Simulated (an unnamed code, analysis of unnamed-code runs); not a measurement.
# TaAlO4 (C2/m), nudged elastic band: V_O hop (2.6 Å) (q = 0), part 3 of 3

Aim: the barrier of one jump in TaAlO4 (C2/m) at charge 0: V_O hop (2.6 Å). The model is a cell of 48 host atoms with 1 O taken out; O is the atom that moves.

unnamed code; plane-wave PAW DFT, LDA; nudged elastic band between two relaxed defect structures.

So far, barrier forward (eV): step 4 (nudged elastic band, charge 0) 3.62.

## Step 5: Single point at the top of the path, LDA

A single point at the top of the band gives the levels near the gap and the populations there.

This step: plane-wave PAW DFT, LDA; single point of a defect supercell on a structure of the LDA path.

q0.top.probe/input.yaml

```yaml
crystal:
  lattice:
    - [-1.95138912, 3.74990732, 6.0985647]
    - [10.10038375, 0.0, 6.10059767]
    - [12.05177288, 3.74990732, 0.00203297]
  atoms:
    - { symbol: Ta, position: [0.06818091, 0.17034396, 0.43322611] }
    - { symbol: Ta, position: [0.05976555, 0.16191379, 0.93981214] }
    - { symbol: Ta, position: [0.56382244, 0.65680821, 0.43575724] }
[... 6 atom lines left out ...]
    - { symbol: Al, position: [0.28555346, 0.49807281, 0.71402641] }
[... 2 atom lines left out ...]
    - { symbol: Al, position: [0.17346649, 0.99740756, 0.30047784] }
[... 2 atom lines left out ...]
    - { symbol: Al, position: [0.69910154, 0.47177352, 0.82611296] }
    - { symbol: O, position: [0.28378514, 0.93443079, 0.21217244] }
[... 2 atom lines left out ...]
    - { symbol: O, position: [0.78740257, 0.43081044, 0.71579326] }
[... 1 atom line left out ...]
    - { symbol: O, position: [0.20832398, 0.57086485, 0.79125367] }
[... 3 atom lines left out ...]
    - { symbol: O, position: [0.41554602, 0.55980908, 0.58402553] }
[... 4 atom lines left out ...]
    - { symbol: O, position: [0.60350983, 0.53550076, 0.39606174] }
[... 6 atom lines left out ...]
    - { symbol: O, position: [0.19458575, 0.32118403, 0.804987] }
[... 2 atom lines left out ...]
    - { symbol: O, position: [0.05158736, 0.79852751, 0.44518784] }
[... 2 atom lines left out ...]
    - { symbol: O, position: [0.55438953, 0.29572579, 0.94798905] }
[... 2 atom lines left out ...]
    - { symbol: O, position: [0.94577064, 0.20510045, 0.55602433] }
basis:
  ecutwfc: 420
  xc_grid: 2
hamiltonian:
  xc: lda
kpoints:
  mp_grid: { grid: [1, 1, 1] }
scf:
  occupations: { method: fixed }
  max_iter: 60
output:
  forces: true
  eigenvalues: true
  eigenstates: { localisation: true }
  populations: true
  write_density: true
  write_potential: true
  volumetric_format: npy
  elf: true
checkpoint:
  write: "../q0.top.probe.run"
  compress: false
  write_wavefunctions: false
  write_every: 100000
```

Command:

```console
$ dft run input.yaml --threads 4 --pin off --max-ram 7536MiB --backend cpu --events-out ev --progress --plain --runs-dir out
```

Numbers of over 12 decimals in the logs are rounded to 6 here.

Log:

```text
[...]
Warning: the atoms were moved onto the symmetric positions of the space group found under crystal.symmetry.tolerance 1.0e-5 (fractional; [...]
[...]
Crystal: 47 atoms, lattice volume = 551.255 Å³
Basis set: ecut = 420 eV, 10815 PW (Γ), exchange–correlation on 100×160×180 points (8 copies of the dense FFT grid, shifted against one another)
Bands: 204, of which v1, the nominal top of the filled ones, is band 157 counted from 1 (156 counted from 0)
Symmetry: 2 space group operations
[...]
k-points: 1
[...]
SCF iter   1: F=—  HF=-98835.829284 eV  |F-HF|=—  |Δ(HF+E_count)|=         —  Δρ=2.44e-2  dr2=4.70e0  ethr=1.77e-3  ⟨swp⟩=5.0  Hψ=720  notcnv=0  defer=44
[...]
SCF iter  12: F=-98834.818377 eV  HF=-98834.818377 eV  |F-HF|=3.24e-8  |Δ(HF+E_count)|=   8.13e-9  Δρ=2.93e-6  dr2=6.79e-8  ethr=3.18e-11  ⟨swp⟩=17.0  Hψ=1708  notcnv=0
[...]
atom  20  O     -0.00173906    -0.00027046    -0.00033425
  [... 5 atoms left out ...]
  atom  26  O     -0.00602572     0.00000000     0.00410474
  [... 11 atoms left out ...]
  atom  38  O      0.01693426    -0.00000000    -0.01784406
  [... 2 atoms left out ...]
  atom  41  O      0.00236362    -0.00096476    -0.00022876
  [... 2 atoms left out ...]
  atom  44  O      0.00236362     0.00096476    -0.00022876
[...]
max |Σ_I F_I| component: 7.03e-5 eV/Å
--- Band table (eV) ---
[...]
--- Löwdin populations: 47 sites ---
  site symbol       q [e]
     0     Ta     11.3187
     1     Ta     11.3351
     2     Ta     11.3945
[...]
9     Al      1.8138
[...]
12     Al      1.8793
[...]
15     Al      1.8793
    16      O      6.6428
[...]
19      O      6.6428
[...]
25      O      6.6852
  [... 11 atoms left out ...]
    37      O      6.6274
  [... 2 atoms left out ...]
    40      O      6.7481
  [... 2 atoms left out ...]
    43      O      6.7481
  [... 3 atoms left out ...]
  spilling = 0.005820 (of n_electrons = 314.000000)
[key lines of the parts left out:]
SCF converged after 12 iterations
Free energy (F): -98834.818377 eV
Fermi energy:    10.225250 eV
```

Wall time 2.9 s (4 threads of AMD EPYC 9R45, shared host); peak memory 0.78 GiB.

Numbers from this step:

```
free energy : -98834.8184 eV
```

From eigenstates.tsv, first k-point; energies on the run's zero. The participation number counts the atoms that a state is spread over, of 47; bands count from 0.

```csv
spin,band,energy (eV),occupation,participation,largest share on,share
both,151,6.271,2.00,20.4,O41,0.08
both,152,6.366,2.00,10.3,O39,0.23
both,153,6.375,2.00,10.0,O39,0.23
both,154,6.379,2.00,9.0,O37,0.17
both,155,6.841,2.00,5.5,O26,0.36
both,156,10.225,2.00,8.1,Ta6,0.31
both,157,10.694,0.00,6.3,Ta6,0.36
both,158,10.727,0.00,12.3,Ta5,0.14
both,159,10.971,0.00,10.1,Ta5,0.20
both,160,11.124,0.00,9.5,Ta7,0.22
both,161,11.261,0.00,9.5,Ta1,0.20
```

Under LDA at the zone centre alone, the highest filled state is spread over 8 of 47 atoms, and the lowest empty one, 0.47 eV above it, is spread over 6 of 47 atoms.

Valence electrons by atom (Löwdin), nearest atoms first, with the excess over far atoms of the same element, which can also hold differences between inequivalent host sites (the log counts sites from 0):

```csv
atom,distance from the centre (Å),electrons,excess
O26,0.22,6.685,0.023
Al10,1.71,1.814,-0.012
Ta3,1.81,11.394,0.076
O20,2.37,6.643,-0.019
O17,2.37,6.643,-0.019
O44,2.48,6.748,0.086
O41,2.48,6.748,0.086
Al16,2.59,1.879,0.053
```

Electrostatic potential energy in the ac plane at fractional y = 0.582, through the centre, with atoms of Ta and Al and O within 0.45 Å of it. With pseudopotentials it is smooth inside the atoms' cores, unlike the true potential.

Ten even steps from '0' (-33 eV) to '9' (14 eV), each cell a mean:
```
999999988863113689999
999999999875457899999
999999999971038999999
999877899961148999999
997201699997777887799
986101799998655652389
988756789987545676799
998755568998777899999
998655567899888999999
998766641168888899999
999988820045335799999
999999975551002689999
999999999851002689999
999999999875346899999
999999999983137999999
999988899972027999999
998511589997677898899
998200489998655673369
998755788987555575589
999865557888766789999
999755656888888899999
999865557888778899999
999987788875334789999
999999867862001589999
```
Columns run along a (7.4 Å; values clipped at the 3rd and 97th percentile), rows up along c (12.6 Å). Atoms in or near the plane, at fractional coordinates: Ta at (0.56, 0.44), Al at (0.31, 0.18), O at (0.22, 0.28), O at (0.21, 0.79), O at (0.42, 0.58), O at (0.60, 0.40), O at (0.59, 0.90).

ELF in the ac plane at fractional y = 0.582, through the centre, with atoms of Ta and Al and O within 0.45 Å of it. It is the smooth field of the valence electrons, not physical close to the nuclei.

Values, 13 rows by 16 columns, each cell a mean:
```
0.00 0.01 0.03 0.19 0.48 0.61 0.48 0.19 0.34 0.51 0.48 0.22 0.07 0.08 0.04 0.01
0.04 0.11 0.29 0.35 0.29 0.13 0.13 0.56 0.75 0.69 0.76 0.40 0.07 0.12 0.16 0.10
0.12 0.51 0.76 0.60 0.77 0.50 0.09 0.30 0.59 0.66 0.43 0.27 0.59 0.75 0.73 0.45
0.09 0.33 0.60 0.65 0.60 0.28 0.10 0.14 0.25 0.23 0.11 0.40 0.65 0.68 0.65 0.36
0.04 0.09 0.17 0.10 0.06 0.35 0.52 0.48 0.33 0.20 0.27 0.36 0.28 0.13 0.07 0.03
0.03 0.06 0.12 0.12 0.45 0.81 0.63 0.72 0.48 0.25 0.31 0.39 0.35 0.13 0.02 0.01
0.01 0.01 0.02 0.06 0.24 0.47 0.51 0.32 0.52 0.68 0.68 0.31 0.08 0.10 0.06 0.01
0.01 0.02 0.05 0.10 0.15 0.21 0.21 0.25 0.47 0.56 0.55 0.34 0.09 0.04 0.02 0.01
0.07 0.19 0.53 0.64 0.62 0.38 0.11 0.43 0.77 0.74 0.77 0.40 0.15 0.32 0.42 0.30
0.15 0.39 0.77 0.60 0.73 0.62 0.11 0.08 0.25 0.33 0.20 0.27 0.75 0.82 0.80 0.63
0.05 0.10 0.27 0.38 0.34 0.15 0.33 0.53 0.65 0.56 0.15 0.17 0.37 0.44 0.43 0.26
0.03 0.06 0.14 0.14 0.04 0.12 0.35 0.45 0.44 0.23 0.18 0.40 0.37 0.12 0.02 0.01
0.01 0.03 0.05 0.14 0.47 0.68 0.61 0.27 0.31 0.58 0.55 0.29 0.14 0.08 0.03 0.01
```
Columns run along a (7.4 Å), rows up along c (12.6 Å). Atoms in or near the plane, at fractional coordinates: Ta at (0.56, 0.44), Al at (0.31, 0.18), O at (0.22, 0.28), O at (0.21, 0.79), O at (0.42, 0.58), O at (0.60, 0.40), O at (0.59, 0.90).

Valence density in the ac plane at fractional y = 0.582, through the centre, with atoms of Ta and Al and O within 0.45 Å of it. It is the smooth field of the valence electrons, not physical close to the nuclei.

Ten steps, logarithmic in the rise over the least value, from '0' (0.0 e/Å³) to '9' (6.0 e/Å³), each cell a mean:
```
000013455447886321000
000012233346664210000
000122222368985210000
113465422368974222221
235899632245643356543
236898631122323468753
224565421112222456542
112332222222222333221
112322345542223332100
112223579864334432100
011113589976665432100
000002367668887421100
000001123358887311000
000001112246765210000
000111222357885310000
012355432358985311211
224799742246654335543
235899742123332467764
224676532233322457653
112333223455432333321
112222124555433322100
012222233444344432100
011123444335666432100
000013566547887421100
```
Columns run along a (7.4 Å), rows up along c (12.6 Å). Atoms in or near the plane, at fractional coordinates: Ta at (0.56, 0.44), Al at (0.31, 0.18), O at (0.22, 0.28), O at (0.21, 0.79), O at (0.42, 0.58), O at (0.60, 0.40), O at (0.59, 0.90).

The distance between the highest filled and the lowest empty level goes from 1.61 eV at the start to 0.47 eV at the top.

## Step 6: Band with another choice: soft springs

Springs set the spacing of the images; the test is whether softer ones move the top.

This step: plane-wave PAW DFT, LDA; nudged elastic band between two relaxed defect structures.

q0.try0/input.yaml

```yaml
crystal:
  lattice:
    - [-1.95138912, 3.74990732, 6.0985647]
    - [10.10038375, 0.0, 6.10059767]
    - [12.05177288, 3.74990732, 0.00203297]
  atoms:
    - { symbol: Ta, position: [0.06278273, 0.1687245, 0.43605663] }
    - { symbol: Ta, position: [0.06366985, 0.16778791, 0.93598869] }
    - { symbol: Ta, position: [0.56255108, 0.67090452, 0.43713857] }
    - { symbol: Ta, position: [0.56350556, 0.66797471, 0.93679924] }
    - { symbol: Ta, position: [0.43623436, 0.332471, 0.06212998] }
    - { symbol: Ta, position: [0.43628268, 0.33238712, 0.56325777] }
    - { symbol: Ta, position: [0.93585167, 0.83088411, 0.06368932] }
    - { symbol: Ta, position: [0.93751479, 0.83120931, 0.56339273] }
    - { symbol: Al, position: [0.31012756, 0.51087417, 0.18991579] }
    - { symbol: Al, position: [0.30996212, 0.51019811, 0.68969334] }
    - { symbol: Al, position: [0.81018294, 0.01130399, 0.18955129] }
    - { symbol: Al, position: [0.80960822, 0.01135609, 0.68941683] }
    - { symbol: Al, position: [0.18586138, 0.99339531, 0.30479687] }
    - { symbol: Al, position: [0.18980296, 0.98861912, 0.80972265] }
    - { symbol: Al, position: [0.68823047, 0.48923884, 0.31134513] }
    - { symbol: Al, position: [0.69502389, 0.48426475, 0.81395314] }
    - { symbol: O, position: [0.27994585, 0.92511615, 0.21824271] }
    - { symbol: O, position: [0.28075572, 0.92151987, 0.71882704] }
    - { symbol: O, position: [0.78094013, 0.42265687, 0.21860698] }
    - { symbol: O, position: [0.78136796, 0.42367281, 0.71975191] }
    - { symbol: O, position: [0.21778422, 0.57753602, 0.2813486] }
    - { symbol: O, position: [0.2224706, 0.58136012, 0.77717538] }
    - { symbol: O, position: [0.72020268, 0.0796794, 0.2794458] }
    - { symbol: O, position: [0.71817123, 0.07707449, 0.78177703] }
    - { symbol: O, position: [0.40481079, 0.46198023, 0.09605005] }
    - { symbol: O, position: [0.40361735, 0.4636614, 0.5959927] }
    - { symbol: O, position: [0.90444906, 0.96338646, 0.09512607] }
    - { symbol: O, position: [0.90351606, 0.96327796, 0.59474716] }
    - { symbol: O, position: [0.09765106, 0.03567945, 0.40486599] }
    - { symbol: O, position: [0.09559428, 0.03686856, 0.90389427] }
    - { symbol: O, position: [0.59222852, 0.53477526, 0.40744646] }
    - { symbol: O, position: [0.59480775, 0.53850662, 0.90202726] }
    - { symbol: O, position: [0.30460004, 0.16886535, 0.18871199] }
    - { symbol: O, position: [0.30722998, 0.1661112, 0.69226549] }
    - { symbol: O, position: [0.80609208, 0.66632157, 0.19345638] }
    - { symbol: O, position: [0.81094326, 0.66253611, 0.69508363] }
    - { symbol: O, position: [0.19228411, 0.3336615, 0.30741911] }
    - { symbol: O, position: [0.19233161, 0.33367273, 0.8072934] }
    - { symbol: O, position: [0.6925139, 0.8357488, 0.30723111] }
    - { symbol: O, position: [0.69210777, 0.83381367, 0.80723865] }
    - { symbol: O, position: [0.06342436, 0.79712108, 0.43973514] }
    - { symbol: O, position: [0.0600074, 0.79701892, 0.93953662] }
    - { symbol: O, position: [0.56009543, 0.29727543, 0.43942514] }
    - { symbol: O, position: [0.55995034, 0.30062539, 0.93624358] }
    - { symbol: O, position: [0.4390016, 0.70238641, 0.06054196] }
    - { symbol: O, position: [0.93836871, 0.2018632, 0.06139639] }
    - { symbol: O, position: [0.93902262, 0.20236346, 0.56053825] }
basis:
  ecutwfc: 420
  xc_grid: 2
hamiltonian:
  xc: lda
kpoints:
  mp_grid: { grid: [1, 1, 1] }
scf:
  occupations: { method: fixed }
  max_iter: 60
output:
  forces: true
neb:
  images: 7
  f_tol: 0.03
  climbing: true
  initial_path: linear
  max_iterations: 30
  order_check: false
  spring: 0.5
  final_atoms:
    - { symbol: Ta, position: [0.06320139, 0.16774775, 0.43639001] }
    - { symbol: Ta, position: [0.0628038, 0.16670104, 0.93670369] }
    - { symbol: Ta, position: [0.56241128, 0.66716404, 0.43711334] }
[... 6 atom lines left out ...]
    - { symbol: Al, position: [0.31384607, 0.50541208, 0.68566437] }
[... 2 atom lines left out ...]
    - { symbol: Al, position: [0.18791617, 0.98823274, 0.30914943] }
[... 2 atom lines left out ...]
    - { symbol: Al, position: [0.69036264, 0.48578377, 0.81159782] }
    - { symbol: O, position: [0.28062958, 0.92064725, 0.21902686] }
[... 2 atom lines left out ...]
    - { symbol: O, position: [0.78048028, 0.42077989, 0.71889573] }
[... 1 atom line left out ...]
    - { symbol: O, position: [0.21827192, 0.57487973, 0.78124992] }
[... 3 atom lines left out ...]
    - { symbol: O, position: [0.43820257, 0.6968515, 0.56131088] }
[... 4 atom lines left out ...]
    - { symbol: O, position: [0.59242926, 0.5339552, 0.40716562] }
[... 6 atom lines left out ...]
    - { symbol: O, position: [0.19356065, 0.33144917, 0.80592984] }
[... 2 atom lines left out ...]
    - { symbol: O, position: [0.06074541, 0.795121, 0.43889207] }
[... 2 atom lines left out ...]
    - { symbol: O, position: [0.56062204, 0.29523777, 0.93877655] }
[... 2 atom lines left out ...]
    - { symbol: O, position: [0.9398903, 0.2021512, 0.56053888] }
```

Log:

```text
[...]
parallel-image band execution: 2 concurrent image workers
NEB image 0
Crystal: 47 atoms, lattice volume = 551.255 Å³
Basis set: ecut = 420 eV, 10815 PW (Γ), exchange–correlation on 100×160×180 points (8 copies of the dense FFT grid, shifted against one another)
Bands: 204, of which v1, the nominal top of the filled ones, is band 157 counted from 1 (156 counted from 0)
Symmetry: 1 space group operations
k-points: 1
[...]
SCF iter   1: F=—  HF=-98839.086046 eV  |F-HF|=—  |Δ(HF+E_count)|=         —  Δρ=2.07e-2  dr2=2.60e0  ethr=1.77e-3  ⟨swp⟩=6.0  Hψ=747  notcnv=0  defer=44
[...]
SCF iter  11: F=-98838.438804 eV  HF=-98838.438804 eV  |F-HF|=3.16e-9  |Δ(HF+E_count)|=   5.44e-9  Δρ=1.91e-6  dr2=2.23e-8  ethr=3.18e-11  ⟨swp⟩=4.0  Hψ=581  notcnv=0
SCF 1 converged in 11 iterations: F = -98838.438804 eV  dr2 = 2.23e-8
[...]
NEB image 8
[...]
SCF 2 converged in 11 iterations: F = -98838.439238 eV  dr2 = 2.68e-8
[...]
NEB end point (image 0): max|allowed force component| = 1.437e-2 eV/Å (the criterion of neb.relax_end_points is 1.000e-2)
NEB end point (image 8): max|allowed force component| = 7.954e-3 eV/Å (the criterion of neb.relax_end_points is 1.000e-2)
NEB image 1
[...]
SCF 3 converged in 11 iterations: F = -98837.343339 eV  dr2 = 3.73e-8
NEB image 2
[...]
8    3.2370     -0.000434                                 —
  climbing-image geometry (image 4):
  cell:  # Å, volume = 551.2550 Å³
    - [-1.95138912, 3.74990732, 6.0985647]
    - [10.10038375, 0.0, 6.10059767]
    - [12.05177288, 3.74990732, 0.00203297]
  atoms:
    - { symbol: Ta, position: [0.068320, 0.170828, 0.433137] }
    - { symbol: Ta, position: [0.059715, 0.162330, 0.939851] }
    - { symbol: Ta, position: [0.563768, 0.657038, 0.435800] }
    - { symbol: Ta, position: [0.566427, 0.672721, 0.931245] }
    - { symbol: Ta, position: [0.433633, 0.326907, 0.072413] }
    - { symbol: Ta, position: [0.441430, 0.326906, 0.558136] }
    - { symbol: Ta, position: [0.938980, 0.833716, 0.060585] }
    - { symbol: Ta, position: [0.927153, 0.833387, 0.565932] }
    - { symbol: Al, position: [0.311994, 0.516982, 0.184673] }
    - { symbol: Al, position: [0.285591, 0.498644, 0.713977] }
    - { symbol: Al, position: [0.803260, 0.004030, 0.196306] }
    - { symbol: Al, position: [0.814892, 0.014085, 0.687571] }
    - { symbol: Al, position: [0.173406, 0.997996, 0.300313] }
    - { symbol: Al, position: [0.194335, 0.994674, 0.805229] }
    - { symbol: Al, position: [0.696601, 0.489484, 0.302964] }
    - { symbol: Al, position: [0.699255, 0.472148, 0.826162] }
    - { symbol: O, position: [0.283785, 0.934737, 0.212268] }
    - { symbol: O, position: [0.286088, 0.929432, 0.713477] }
    - { symbol: O, position: [0.784903, 0.422546, 0.214662] }
    - { symbol: O, position: [0.787295, 0.431224, 0.715783] }
    - { symbol: O, position: [0.222006, 0.580369, 0.276895] }
    - { symbol: O, position: [0.208148, 0.571132, 0.791418] }
    - { symbol: O, position: [0.713415, 0.077236, 0.286150] }
    - { symbol: O, position: [0.722671, 0.079704, 0.777559] }
[...]
- { symbol: O, position: [0.554409, 0.296203, 0.947974] }
    - { symbol: O, position: [0.443737, 0.707848, 0.053659] }
    - { symbol: O, position: [0.934128, 0.198143, 0.065439] }
    - { symbol: O, position: [0.945906, 0.205679, 0.555828] }
[key lines of the parts left out:]
SCF converged after 6 iterations
Free energy (F): -98834.818515 eV
Fermi energy:    10.223031 eV
```

Wall time 87 s (4 threads); peak memory 1.3 GiB.

The change under test: soft springs; step limits can differ too, as the input shows.

Images along the path:

```csv
image,path (Å),energy (eV),"O26: x, y, z (Å)"
0,0.000,0.0000,"11.078, 3.748, 5.291"
1,0.354,0.1898,"11.153, 3.748, 5.396"
2,0.707,1.5117,"11.376, 3.748, 5.587"
3,1.058,3.1186,"11.625, 3.748, 5.768"
4,1.409,3.6203,"11.887, 3.748, 5.953"
5,1.867,2.8984,"12.243, 3.748, 6.230"
6,2.325,1.3111,"12.583, 3.748, 6.505"
7,2.781,0.2079,"12.863, 3.748, 6.760"
8,3.237,-0.0004,"12.948, 3.748, 6.925"
```

Read from the output:

```
free energy      : -98834.8185 eV
barrier forward  : 3.620 eV
barrier backward : 3.621 eV
end less start   : -4.34e-4 eV
hop length       : 2.483 Å
```

Track of the atom that was set to move:

```csv
image,x (Å),y (Å),z (Å),nearest neighbour,distance (Å)
0,11.08,3.748,5.291,Al,1.805
1,11.15,3.748,5.396,Al,1.823
2,11.38,3.748,5.587,Al,1.781
3,11.62,3.748,5.768,Al,1.713
4,11.89,3.748,5.953,Al,1.673
5,12.24,3.748,6.23,Al,1.674
6,12.58,3.748,6.505,Al,1.743
7,12.86,3.748,6.76,Al,1.852
8,12.95,3.748,6.925,Al,1.936
```

This gives 3.620 eV against the band's 3.620 eV, in 10 iterations against 10.

## Step 7: Outcome

```json
{
  "barrier forward": "3.62 eV",
  "barrier backward": "3.62 eV",
  "end less start": "0.00 eV",
  "hop length": "2.48 Å",
  "band iterations, as the log counts them": "10"
}
```

**Reading.** The top of the band lies 3.62 eV above the start and 3.62 eV above the end. With an assumed prefactor of 1e13 per second it gives one hop a second along this one path at about 1400 K; whether such hops link up through the crystal wasn't checked. At the top O26 stands 1.67 Å from its nearest Al, 0.13 Å closer than at the start. The order of the top as a saddle was not checked for all atoms, so a bent path could be lower. Keep in mind: sampling at the zone centre alone can move energies of charged and open-shell states by tenths of an eV or more in cells of this size; periodic copies of the defect are only 7.4 Å apart; spin–orbit coupling, which can matter with heavy atoms, is left out.

[Logs are printed without paths, hosts, clocks, repeated set-up lines and the standing remarks that a program may print on its own settings, such as how far it seeks lower states.]

[Hosts, paths, dates, database ids (printed as entryN), source tags and the programs' standing remarks are cut or masked in the printed files.]
